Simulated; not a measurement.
**Charge state +1 of C_N in AlN (P6_3mc)**

One charge state (+1) of a substitutional impurity in AlN (P6_3mc), run in a cell of 72 host atoms with 1 N taken out and 1 C put in.

Main program and level: unnamed code; plane-wave PAW DFT, r2SCAN; relaxation and single points of a defect supercell at fixed charge in a uniform background.

## (1) Starting point

The cell holds 72 atoms: 36 Al, 35 N and 1 C. Cell: a = 9.320 Å, b = 9.320 Å, c = 9.957 Å, α = 90.0°, β = 90.0°, γ = 120.0°. It derives from AlN (space group P6_3mc). Nearest the centre at fractional (0.556, 0.444, 0.440): C35 at 0.00 Å, Al26 at 1.89 Å, Al58 at 1.89 Å, Al34 at 1.89 Å, Al33 at 1.90 Å, N32 at 3.07 Å, N28 at 3.07 Å, N64 at 3.07 Å. The cell carries charge +1.

As a file:

```xyz
72
Lattice="9.3201 0.0000 0.0000 -4.6600 8.0714 0.0000 0.0000 0.0000 9.9571" Properties=species:S:1:pos:R:3 pbc="T T T"
Al    1.5533    0.8968    2.4853
Al    0.0000    1.7937    4.9746
N     1.5533    0.8968    4.3851
N     0.0000    1.7937    1.8958
Al    1.5533    0.8968    7.4639
Al    0.0000    1.7937    9.9532
N     1.5533    0.8968    9.3637
N     0.0000    1.7937    6.8744
Al    0.0000    3.5873    2.4853
Al   -1.5533    4.4841    4.9746
N     0.0000    3.5873    4.3851
N    -1.5533    4.4841    1.8958
Al    0.0000    3.5873    7.4639
Al   -1.5533    4.4841    9.9532
N     0.0000    3.5873    9.3637
N    -1.5533    4.4841    6.8744
Al   -1.5533    6.2778    2.4853
Al   -3.1067    7.1746    4.9746
N    -1.5533    6.2778    4.3851
N    -3.1067    7.1746    1.8958
Al   -1.5533    6.2778    7.4639
Al   -3.1067    7.1746    9.9532
N    -1.5533    6.2778    9.3637
N    -3.1067    7.1746    6.8744
Al    4.6600    0.8968    2.4853
Al    3.1067    1.7937    4.9746
N     4.6600    0.8968    4.3851
N     3.1067    1.7937    1.8958
Al    4.6600    0.8968    7.4639
Al    3.1067    1.7937    9.9532
N     4.6600    0.8968    9.3637
N     3.1067    1.7937    6.8744
Al    3.1067    3.5873    2.4853
Al    1.5533    4.4841    4.9746
C     3.1067    3.5873    4.3851
N     1.5533    4.4841    1.8958
Al    3.1067    3.5873    7.4639
Al    1.5533    4.4841    9.9532
N     3.1067    3.5873    9.3637
N     1.5533    4.4841    6.8744
Al    1.5533    6.2778    2.4853
Al    0.0000    7.1746    4.9746
N     1.5533    6.2778    4.3851
N     0.0000    7.1746    1.8958
Al    1.5533    6.2778    7.4639
Al    0.0000    7.1746    9.9532
N     1.5533    6.2778    9.3637
N     0.0000    7.1746    6.8744
Al    7.7667    0.8968    2.4853
Al    6.2134    1.7937    4.9746
N     7.7667    0.8968    4.3851
N     6.2134    1.7937    1.8958
Al    7.7667    0.8968    7.4639
Al    6.2134    1.7937    9.9532
N     7.7667    0.8968    9.3637
N     6.2134    1.7937    6.8744
Al    6.2134    3.5873    2.4853
Al    4.6600    4.4841    4.9746
N     6.2134    3.5873    4.3851
N     4.6600    4.4841    1.8958
Al    6.2134    3.5873    7.4639
Al    4.6600    4.4841    9.9532
N     6.2134    3.5873    9.3637
N     4.6600    4.4841    6.8744
Al    4.6600    6.2778    2.4853
Al    3.1067    7.1746    4.9746
N     4.6600    6.2778    4.3851
N     3.1067    7.1746    1.8958
Al    4.6600    6.2778    7.4639
Al    3.1067    7.1746    9.9532
N     4.6600    6.2778    9.3637
N     3.1067    7.1746    6.8744
```

Known beforehand: the electronic dielectric constant, (4.48, 4.48, 4.71), and the static one, (8.13, 8.13, 9.66), from a response run on this crystal (DFPT, PBEsol) at that run's own cell.

The cell's shortest repeat is 9.3 Å.

## (2) Geometry, r2SCAN

Each atom starts 0.05 Å or so off its site in a random direction: a symmetric start keeps its symmetry, and would miss off-centre moves and Jahn–Teller distortions. Forces are taken at one point at (¼, ¼, ¼). The cell holds 1 electron fewer than the neutral one, with a uniform background that keeps it neutral on the whole.

File qp1.relax/input.yaml:

```yaml
crystal:
  lattice:
    - [9.32008818, 9.0e-08, 0.0]
    - [-4.66004417, 8.07143309, 0.0]
    - [0.0, 0.0, 9.95712071]
  atoms:
    - { symbol: Al, position: [0.22222222, 0.11111111, 0.24960226] }
    - { symbol: Al, position: [0.11111111, 0.22222222, 0.49960226] }
    - { symbol: "N", position: [0.22222222, 0.11111111, 0.44039774] }
    - { symbol: "N", position: [0.11111111, 0.22222222, 0.19039774] }
    - { symbol: Al, position: [0.22222222, 0.11111111, 0.74960226] }
    - { symbol: Al, position: [0.11111111, 0.22222222, 0.99960226] }
    - { symbol: "N", position: [0.22222222, 0.11111111, 0.94039774] }
    - { symbol: "N", position: [0.11111111, 0.22222222, 0.69039774] }
    - { symbol: Al, position: [0.22222222, 0.44444444, 0.24960226] }
    - { symbol: Al, position: [0.11111111, 0.55555556, 0.49960226] }
    - { symbol: "N", position: [0.22222222, 0.44444444, 0.44039774] }
    - { symbol: "N", position: [0.11111111, 0.55555556, 0.19039774] }
    - { symbol: Al, position: [0.22222222, 0.44444444, 0.74960226] }
    - { symbol: Al, position: [0.11111111, 0.55555556, 0.99960226] }
    - { symbol: "N", position: [0.22222222, 0.44444444, 0.94039774] }
    - { symbol: "N", position: [0.11111111, 0.55555556, 0.69039774] }
    - { symbol: Al, position: [0.22222222, 0.77777778, 0.24960226] }
    - { symbol: Al, position: [0.11111111, 0.88888889, 0.49960226] }
    - { symbol: "N", position: [0.22222222, 0.77777778, 0.44039774] }
    - { symbol: "N", position: [0.11111111, 0.88888889, 0.19039774] }
    - { symbol: Al, position: [0.22222222, 0.77777778, 0.74960226] }
    - { symbol: Al, position: [0.11111111, 0.88888889, 0.99960226] }
    - { symbol: "N", position: [0.22222222, 0.77777778, 0.94039774] }
    - { symbol: "N", position: [0.11111111, 0.88888889, 0.69039774] }
    - { symbol: Al, position: [0.55555556, 0.11111111, 0.24960226] }
    - { symbol: Al, position: [0.44444444, 0.22222222, 0.49960226] }
    - { symbol: "N", position: [0.55555556, 0.11111111, 0.44039774] }
    - { symbol: "N", position: [0.44444444, 0.22222222, 0.19039774] }
    - { symbol: Al, position: [0.55555556, 0.11111111, 0.74960226] }
    - { symbol: Al, position: [0.44444444, 0.22222222, 0.99960226] }
    - { symbol: "N", position: [0.55555556, 0.11111111, 0.94039774] }
    - { symbol: "N", position: [0.44444444, 0.22222222, 0.69039774] }
    - { symbol: Al, position: [0.55555556, 0.44444444, 0.24960226] }
    - { symbol: Al, position: [0.44444444, 0.55555556, 0.49960226] }
    - { symbol: C, position: [0.55555556, 0.44444444, 0.44039774] }
    - { symbol: "N", position: [0.44444444, 0.55555556, 0.19039774] }
    - { symbol: Al, position: [0.55555556, 0.44444444, 0.74960226] }
    - { symbol: Al, position: [0.44444444, 0.55555556, 0.99960226] }
    - { symbol: "N", position: [0.55555556, 0.44444444, 0.94039774] }
    - { symbol: "N", position: [0.44444444, 0.55555556, 0.69039774] }
    - { symbol: Al, position: [0.55555556, 0.77777778, 0.24960226] }
    - { symbol: Al, position: [0.44444444, 0.88888889, 0.49960226] }
    - { symbol: "N", position: [0.55555556, 0.77777778, 0.44039774] }
    - { symbol: "N", position: [0.44444444, 0.88888889, 0.19039774] }
    - { symbol: Al, position: [0.55555556, 0.77777778, 0.74960226] }
    - { symbol: Al, position: [0.44444444, 0.88888889, 0.99960226] }
    - { symbol: "N", position: [0.55555556, 0.77777778, 0.94039774] }
    - { symbol: "N", position: [0.44444444, 0.88888889, 0.69039774] }
    - { symbol: Al, position: [0.88888889, 0.11111111, 0.24960226] }
    - { symbol: Al, position: [0.77777778, 0.22222222, 0.49960226] }
    - { symbol: "N", position: [0.88888889, 0.11111111, 0.44039774] }
    - { symbol: "N", position: [0.77777778, 0.22222222, 0.19039774] }
    - { symbol: Al, position: [0.88888889, 0.11111111, 0.74960226] }
    - { symbol: Al, position: [0.77777778, 0.22222222, 0.99960226] }
    - { symbol: "N", position: [0.88888889, 0.11111111, 0.94039774] }
    - { symbol: "N", position: [0.77777778, 0.22222222, 0.69039774] }
    - { symbol: Al, position: [0.88888889, 0.44444444, 0.24960226] }
    - { symbol: Al, position: [0.77777778, 0.55555556, 0.49960226] }
    - { symbol: "N", position: [0.88888889, 0.44444444, 0.44039774] }
    - { symbol: "N", position: [0.77777778, 0.55555556, 0.19039774] }
    - { symbol: Al, position: [0.88888889, 0.44444444, 0.74960226] }
    - { symbol: Al, position: [0.77777778, 0.55555556, 0.99960226] }
    - { symbol: "N", position: [0.88888889, 0.44444444, 0.94039774] }
    - { symbol: "N", position: [0.77777778, 0.55555556, 0.69039774] }
    - { symbol: Al, position: [0.88888889, 0.77777778, 0.24960226] }
    - { symbol: Al, position: [0.77777778, 0.88888889, 0.49960226] }
    - { symbol: "N", position: [0.88888889, 0.77777778, 0.44039774] }
    - { symbol: "N", position: [0.77777778, 0.88888889, 0.19039774] }
    - { symbol: Al, position: [0.88888889, 0.77777778, 0.74960226] }
    - { symbol: Al, position: [0.77777778, 0.88888889, 0.99960226] }
    - { symbol: "N", position: [0.88888889, 0.77777778, 0.94039774] }
    - { symbol: "N", position: [0.77777778, 0.88888889, 0.69039774] }
  host:
    repeats: [3, 3, 2]
    atoms:
      - { symbol: Al, position: [0.66666667, 0.33333333, 0.49920451] }
      - { symbol: Al, position: [0.33333333, 0.66666667, 0.99920451] }
      - { symbol: "N", position: [0.66666667, 0.33333333, 0.88079549] }
      - { symbol: "N", position: [0.33333333, 0.66666667, 0.38079549] }
total_charge: 1
basis:
  ecutwfc: 500
  xc_grid: 2
hamiltonian:
  xc: r2scan
kpoints:
  mp_grid: { grid: [1, 1, 1], shift: [0.25, 0.25, 0.25] }
scf:
  occupations: { method: fixed }
  max_iter: 100
output:
  forces: true
  charged_corrections:
    epsilon: [4.48, 4.48, 4.71]
    static_epsilon: [8.13, 8.13, 9.66]
    defect_position: [0.555556, 0.444444, 0.440398]
relax:
  f_tol: 0.02
  max_steps: 80
  random_displacement: { amplitude: 0.05, seed: 5748 }
checkpoint:
  write: "../qp1.relax.run"
  compress: false
  write_wavefunctions: true
  write_every: 100000
```

Started as:

```
> dft run input.yaml --threads 4 --pin off --max-ram 7536MiB --backend cpu --events-out ev --progress --plain --runs-dir out
```

Numbers of over 12 decimals in the logs are rounded to 6 here.

The program printed:

```text
[... repeated set-up lines and file paths are left out, and long positions are rounded to six places ...]
Engine: dft, aarch64-unknown-linux-gnu
Pseudopotentials: kind: paw
Pseudopotential: Al, paw, valence charge 3, recommended cutoff 500 eV (meta_gga), Al.paw
Pseudopotential: N, paw, valence charge 5, recommended cutoff 500 eV (meta_gga), N.paw
Pseudopotential: C, paw, valence charge 4, recommended cutoff 500 eV (meta_gga), C.paw
Functional definition: r2SCAN
  parameter k0 = 0.174
  parameter k1 = 0.065
  parameter a1 = 4.9479
  exchange = r2scan_x(k0 = k0, k1 = k1, a1 = a1)
  correlation = r2scan_c
Crystal: 72 atoms, lattice volume = 749.039 Å³
Basis set: ecut = 500 eV, 18913 PW (Γ), exchange–correlation on 144×144×150 points (8 copies of the dense FFT grid, shifted against one another)
Bands: 215, of which v1, the nominal top of the filled ones, is band 143 counted from 1 (142 counted from 0)
Symmetry: 1 space group operations
k-points: 1
Non-local potential: Al, projectors of the file, l = 0: 2, l = 1: 2, l = 2: 1
Non-local potential: N, projectors of the file, l = 0: 2, l = 1: 2, l = 2: 1
Non-local potential: C, projectors of the file, l = 0: 2, l = 1: 2, l = 2: 1
PAW form: soft (Blöchl's): semilocal exchange-correlation on the pseudo side does not see the compensation charge
PAW frozen core: Al, regenerated for the run's functional (the file was generated under x = pbe(κ = 0.804, μ = 0.219515), c = pbe(β = 0.066725))
PAW frozen core: N, regenerated for the run's functional (the file was generated under x = pbe(κ = 0.804, μ = 0.219515), c = pbe(β = 0.066725))
PAW frozen core: C, regenerated for the run's functional (the file was generated under x = pbe(κ = 0.804, μ = 0.219515), c = pbe(β = 0.066725))
PAW one-centre angular grid: Al, 302 points (default); XC on 160 Gauss nodes
PAW one-centre angular grid: N, 302 points (default); XC on 160 Gauss nodes
PAW one-centre angular grid: C, 302 points (default); XC on 239 of its mesh's 2573 points in the sphere
Initial density: superposition of atomic densities (neutral atoms scaled as one to the charged cell's electrons: chi_scale 0, normalization atom), corrected by the library's trained network
Initial wavefunctions: pseudopotential atomic-orbital guess
Functional: x = r2scan, c = r2scan; τ floored in thin density (d = 2e-4 eV/Å³)
SCF iter   1: F=—  HF=-33291.526679 eV  |F-HF|=—  |Δ(HF+E_count)|=         —  Δρ=2.09e-2  dr2=7.14e0  dr2_τ=5.84e0  ethr=1.77e-3  ⟨swp⟩=5.0  Hψ=739  notcnv=0  defer=69
preconditioner: auto → Resta (q_TF=auto, 2.324 Å⁻¹)  ε∞=3.6  [insulator: Δε(μ)=0.133 eV  Ē_g=14.247 eV  n_scr=144 (ndim 8)  ℏωp=22.9 eV  f_vac=0.000  ε∞_Penn≈3.6]
SCF iter   2: F=—  HF=-33292.903053 eV  |F-HF|=—  |Δ(HF+E_count)|=    1.38e0  Δρ=1.45e-2  dr2=2.27e0  dr2_τ=3.11e-1  ethr=1.77e-3  ⟨swp⟩=3.0  Hψ=338  notcnv=0  defer=68
SCF iter   3: F=—  HF=-33292.778659 eV  |F-HF|=—  |Δ(HF+E_count)|=   1.24e-1  Δρ=9.56e-3  dr2=9.64e-1  dr2_τ=3.55e-2  ethr=7.93e-4  ⟨swp⟩=3.0  Hψ=335  notcnv=0  defer=68
SCF iter   4: F=—  HF=-33292.722604 eV  |F-HF|=—  |Δ(HF+E_count)|=   5.61e-2  Δρ=1.24e-2  dr2=1.03e0  dr2_τ=4.11e-2  ethr=3.37e-4  ⟨swp⟩=2.0  Hψ=149  notcnv=0  defer=69
SCF iter   5: F=—  HF=-33292.703723 eV  |F-HF|=—  |Δ(HF+E_count)|=   1.89e-2  Δρ=6.58e-3  dr2=6.08e-1  dr2_τ=2.04e-2  ethr=3.37e-4  ⟨swp⟩=2.0  Hψ=150  notcnv=0  defer=69
SCF iter   6: F=—  HF=-33292.669564 eV  |F-HF|=—  |Δ(HF+E_count)|=   3.42e-2  Δρ=2.01e-3  dr2=3.19e-2  dr2_τ=1.89e-3  ethr=2.12e-4  ⟨swp⟩=2.0  Hψ=224  notcnv=0  defer=68
SCF iter   7: F=—  HF=-33292.670460 eV  |F-HF|=—  |Δ(HF+E_count)|=   8.96e-4  Δρ=3.37e-3  dr2=9.18e-2  dr2_τ=3.22e-3  ethr=1.11e-5  ⟨swp⟩=2.0  Hψ=257  notcnv=0  defer=70
SCF iter   8: F=—  HF=-33292.667253 eV  |F-HF|=—  |Δ(HF+E_count)|=   3.21e-3  Δρ=1.16e-3  dr2=9.05e-3  dr2_τ=4.77e-4  ethr=1.11e-5  ⟨swp⟩=2.0  Hψ=148  notcnv=0  defer=69
SCF iter   9: F=—  HF=-33292.666673 eV  |F-HF|=—  |Δ(HF+E_count)|=   5.81e-4  Δρ=6.98e-4  dr2=3.48e-3  dr2_τ=1.58e-4  ethr=3.17e-6  ⟨swp⟩=1.0  Hψ=147  notcnv=0  defer=68
SCF iter  10: F=—  HF=-33292.666577 eV  |F-HF|=—  |Δ(HF+E_count)|=   9.60e-5  Δρ=2.28e-4  dr2=4.08e-4  dr2_τ=2.91e-5  ethr=1.22e-6  ⟨swp⟩=1.0  Hψ=147  notcnv=0  defer=68
SCF iter  11: F=—  HF=-33292.666582 eV  |F-HF|=—  |Δ(HF+E_count)|=   5.77e-6  Δρ=1.84e-4  dr2=2.17e-4  dr2_τ=6.04e-6  ethr=1.43e-7  ⟨swp⟩=1.0  Hψ=147  notcnv=0  defer=68
SCF iter  12: F=—  HF=-33292.666585 eV  |F-HF|=—  |Δ(HF+E_count)|=   2.88e-6  Δρ=7.54e-5  dr2=3.83e-5  dr2_τ=6.05e-7  ethr=7.58e-8  ⟨swp⟩=1.0  Hψ=147  notcnv=0  defer=68
SCF iter  13: F=-33292.666582 eV  HF=-33292.666587 eV  |F-HF|=4.95e-6  |Δ(HF+E_count)|=   1.55e-6  Δρ=3.82e-5  dr2=9.31e-6  dr2_τ=3.48e-7  ethr=3.50e-9  ⟨swp⟩=2.0  Hψ=509  notcnv=0
SCF 1 converged in 13 iterations: F = -33292.666582 eV  dr2 = 9.31e-6
  greatest PAW one-centre occupation: 0.799 electrons in one spin orbital (limit 2), on the N atom at site 31 (counted from 0), in its partial waves of l = 0
relax step   1: F+E_penalty+E_count = -33292.66658188 eV  Δ(F+E_penalty+E_count) = +0.000e0 eV  max|allowed force component| = 2.028e0 eV/Å  Δτ_max = 0.0000 Å  (13 SCF iters, dr2 threshold 1.00e-5 eV, accepted)
[...]
relax step   5: F+E_penalty+E_count = -33295.10880540 eV  Δ(F+E_penalty+E_count) = -1.157e-2 eV  max|allowed force component| = 1.768e-1 eV/Å  Δτ_max = 0.0422 Å  (5 SCF iters, dr2 threshold 1.32e-5 eV, accepted)
relax step   6: F+E_penalty+E_count = -33295.11315055 eV  Δ(F+E_penalty+E_count) = -4.345e-3 eV  max|allowed force component| = 4.352e-2 eV/Å  Δτ_max = 0.0247 Å  (6 SCF iters, dr2 threshold 6.77e-6 eV, accepted)
relax step   7: F+E_penalty+E_count = -33295.11417547 eV  Δ(F+E_penalty+E_count) = -1.025e-3 eV  max|allowed force component| = 2.455e-2 eV/Å  Δτ_max = 0.0147 Å  (7 SCF iters, accepted)
relax step   8: F+E_penalty+E_count = -33295.11441808 eV  Δ(F+E_penalty+E_count) = -2.426e-4 eV  max|allowed force component| = 2.226e-2 eV/Å  Δτ_max = 0.0154 Å  (7 SCF iters, accepted)
relax step   9: F+E_penalty+E_count = -33295.11326514 eV  Δ(F+E_penalty+E_count) = +1.153e-3 eV  max|allowed force component| = 6.159e-2 eV/Å  Δτ_max = 0.0079 Å  (7 SCF iters, rejected (line search))
[...]
relax step  10: F+E_penalty+E_count = -33295.11465071 eV  Δ(F+E_penalty+E_count) = -2.326e-4 eV  max|allowed force component| = 1.102e-2 eV/Å  Δτ_max = 0.0039 Å  (6 SCF iters, accepted)
NSCF: frozen V_eff on 1 k-points
the band table was solved once a step of the walk had ended and its energy, with any forces and stress, was formed, with the checks that follow a solve (1194 applications of the Hamiltonian). They found nothing against the state; [...]
iter 1 solved again at ethr=1.85e-11 eV; its pass at ethr=3.10e-3 eV (dr2=5.29e-8 eV) is discarded
SCF iter   1: F=—  HF=-33295.114651 eV  |F-HF|=—  |Δ(HF+E_count)|=         —  Δρ=2.41e-6  dr2=5.29e-8  dr2_τ=7.44e-9  ethr=1.85e-11  ⟨swp⟩=1.0  Hψ=600  notcnv=0
SCF iter   2: F=-33295.114651 eV  HF=-33295.114651 eV  |F-HF|=7.71e-10  |Δ(HF+E_count)|=   2.63e-9  Δρ=1.00e-6  dr2=7.87e-9  dr2_τ=1.74e-9  ethr=1.85e-11  ⟨swp⟩=3.0  Hψ=504  notcnv=0
SCF 11 converged in 2 iterations: F = -33295.114651 eV  dr2 = 7.87e-9
NSCF: frozen V_eff on 1 k-points
the band table was solved once a step of the walk had ended and its energy, with any forces and stress, was formed, with the checks that follow a solve (783 applications of the Hamiltonian). They found nothing against the state; [...]
SCF converged after 2 iterations
Free energy (F): -33295.114651 eV
Harris-Foulkes:  -33295.114651 eV  (|F-HF|=7.71e-10)
Internal energy: -33295.114651 eV  (E = F + TS)
E sigma→0 (E₀):  -33295.114651 eV
Fermi energy:    6.964096 eV
--- Per-component energies (eV) ---
  E_band       = 408.255504
  E_kinetic    = 5722.059522
  E_local      = -7977.025581  (includes V_loc(G=0)·N_el)
  E_nonlocal   = 1937.779021
  E_hartree    = 2793.326016
  E_xc         = -3536.955267
  E_vxc        = -4256.981509  (∫ρ·V_xc dr)
  E_paw        = -21659.513604  (= ΣΔE_a)
  E_vpaw       = -832.418806  (= ΣTr[D̂ρ^β])
  E_aug_tail   = 0.000664  (compensation charges beyond the density's cutoff)
  E_vtau       = 228.190935  (kinetic-family band-sum trace: ∫τ·v_τ [+ j·A + Jᵃ·Aᵃ] dr)
  E_ewald      = -10571.561998
  E_core_change = -3.223424  (= ΣΔE_core)
  E_smearing   = -0.000000  (= −TS)
  E_closure    = -0.000000  (closes the sum)
  E_deformation_potential = 17.259167  (in the stress; not in F)
  Σ components = -33295.114651   (vs F -33295.114651, Δ=0.00e0)
--- Forces (eV/Å), atoms counted from 1 ---
  atom   1  Al     0.00070971    -0.00039038     0.00035218
  atom   2  Al    -0.00014162     0.00179919     0.00049508
  [... 23 atoms left out ...]
  atom  26  Al     0.00025262     0.00588038    -0.00359149
  [... 1 atom left out ...]
  atom  28  N      0.00030355     0.00007956    -0.00144411
  [... 3 atoms left out ...]
  atom  32  N     -0.00044127     0.00196476    -0.00221310
  atom  33  Al    -0.00070822    -0.00215930     0.00017450
  atom  34  Al    -0.00751193     0.00429600     0.00185452
  atom  35  C      0.00214833    -0.01103509    -0.00134621
  [... 4 atoms left out ...]
  atom  40  N     -0.00084220    -0.00047710     0.00288882
  [... 17 atoms left out ...]
  atom  58  Al     0.00484916     0.00248654     0.00223394
  [... 1 atom left out ...]
  atom  60  N     -0.00042802    -0.00078162     0.00142100
  [... 3 atoms left out ...]
  atom  64  N      0.00059919    -0.00011921     0.00164068
  [... 8 atoms left out ...]
  max |Σ_I F_I| component: 8.48e-3 eV/Å
--- Charged-cell corrections in eV (Makov–Payne, q = +1.000 e, ε = [8.130, 8.130, 9.660]) ---
  F (periodic)     = -33295.114651  (uncorrected; the corrections below are reported, never added to it)
  E_corr1          = +0.263119  (monopole, q²α_M/2ε̄L, of the cell on which ε is isotropic)
  F Makov-Payne    = -33294.851532  (F + E_corr1; no measured alignment; for a localised charge, not one spread in a band: unchecked)
  no potential alignment in this run, which stands beside a crystal: run the host's input off dft write-host-input, and read the two finished runs by dft place-levels (neither reads a slab, a wire or a sheet, whose cell leaves a vacuum)
--- Band table (eV) ---
  k-point 0: bands = ["-8.7612", "-8.4694", "-8.4182", "-8.3009", [... 207 left out ...] "17.7442", "17.7592", "17.8035", "17.8566"]
--- Relaxed structure (10 steps of the walk, 9 accepted, 0 SCFs on fresh bases) ---
  F+E_penalty+E_count = -33295.11465071 eV   max|allowed force component| = 1.102e-2 eV/Å
  atoms:
    - { symbol: Al, position: [0.219473, 0.109181, 0.250089] }
    - { symbol: Al, position: [0.111094, 0.222133, 0.499293] }
    [... 23 atoms left out ...]
    - { symbol: Al, position: [0.437854, 0.208837, 0.498318] }
    [... 1 atom left out ...]
    - { symbol: N, position: [0.443673, 0.220078, 0.191229] }
    [... 3 atoms left out ...]
    - { symbol: N, position: [0.444555, 0.222037, 0.690939] }
    - { symbol: Al, position: [0.555441, 0.443597, 0.227645] }
    - { symbol: Al, position: [0.438037, 0.562170, 0.499598] }
    - { symbol: C, position: [0.555749, 0.444921, 0.461163] }
    [... 4 atoms left out ...]
    - { symbol: N, position: [0.444464, 0.555860, 0.692009] }
    [... 17 atoms left out ...]
    - { symbol: Al, position: [0.791146, 0.562282, 0.499404] }
    [... 1 atom left out ...]
    - { symbol: N, position: [0.779367, 0.556030, 0.191757] }
    [... 3 atoms left out ...]
    - { symbol: N, position: [0.778779, 0.555910, 0.691870] }
    [... 8 atoms left out ...]
```

Wall time 2.2 min (4 threads of Arm Neoverse V1, shared host); peak memory 1.6 GiB; 8.6 min of CPU time.

(Part 1 of 2 ends here.)

[Logs are printed without paths, hosts, clocks, repeated set-up lines and the standing remarks that a program may print on its own settings, such as how far it seeks lower states.]

[Hosts, paths, dates, database ids (printed as entryN), source tags and the programs' standing remarks are cut or masked in the printed files.]

[A defect's name tells the site on which it was built; relaxed atoms can leave that site.]

[For some hosts the program warned that the k-mesh of the response run may be too coarse for force constants and the static dielectric constant; such warnings are not shown here.]
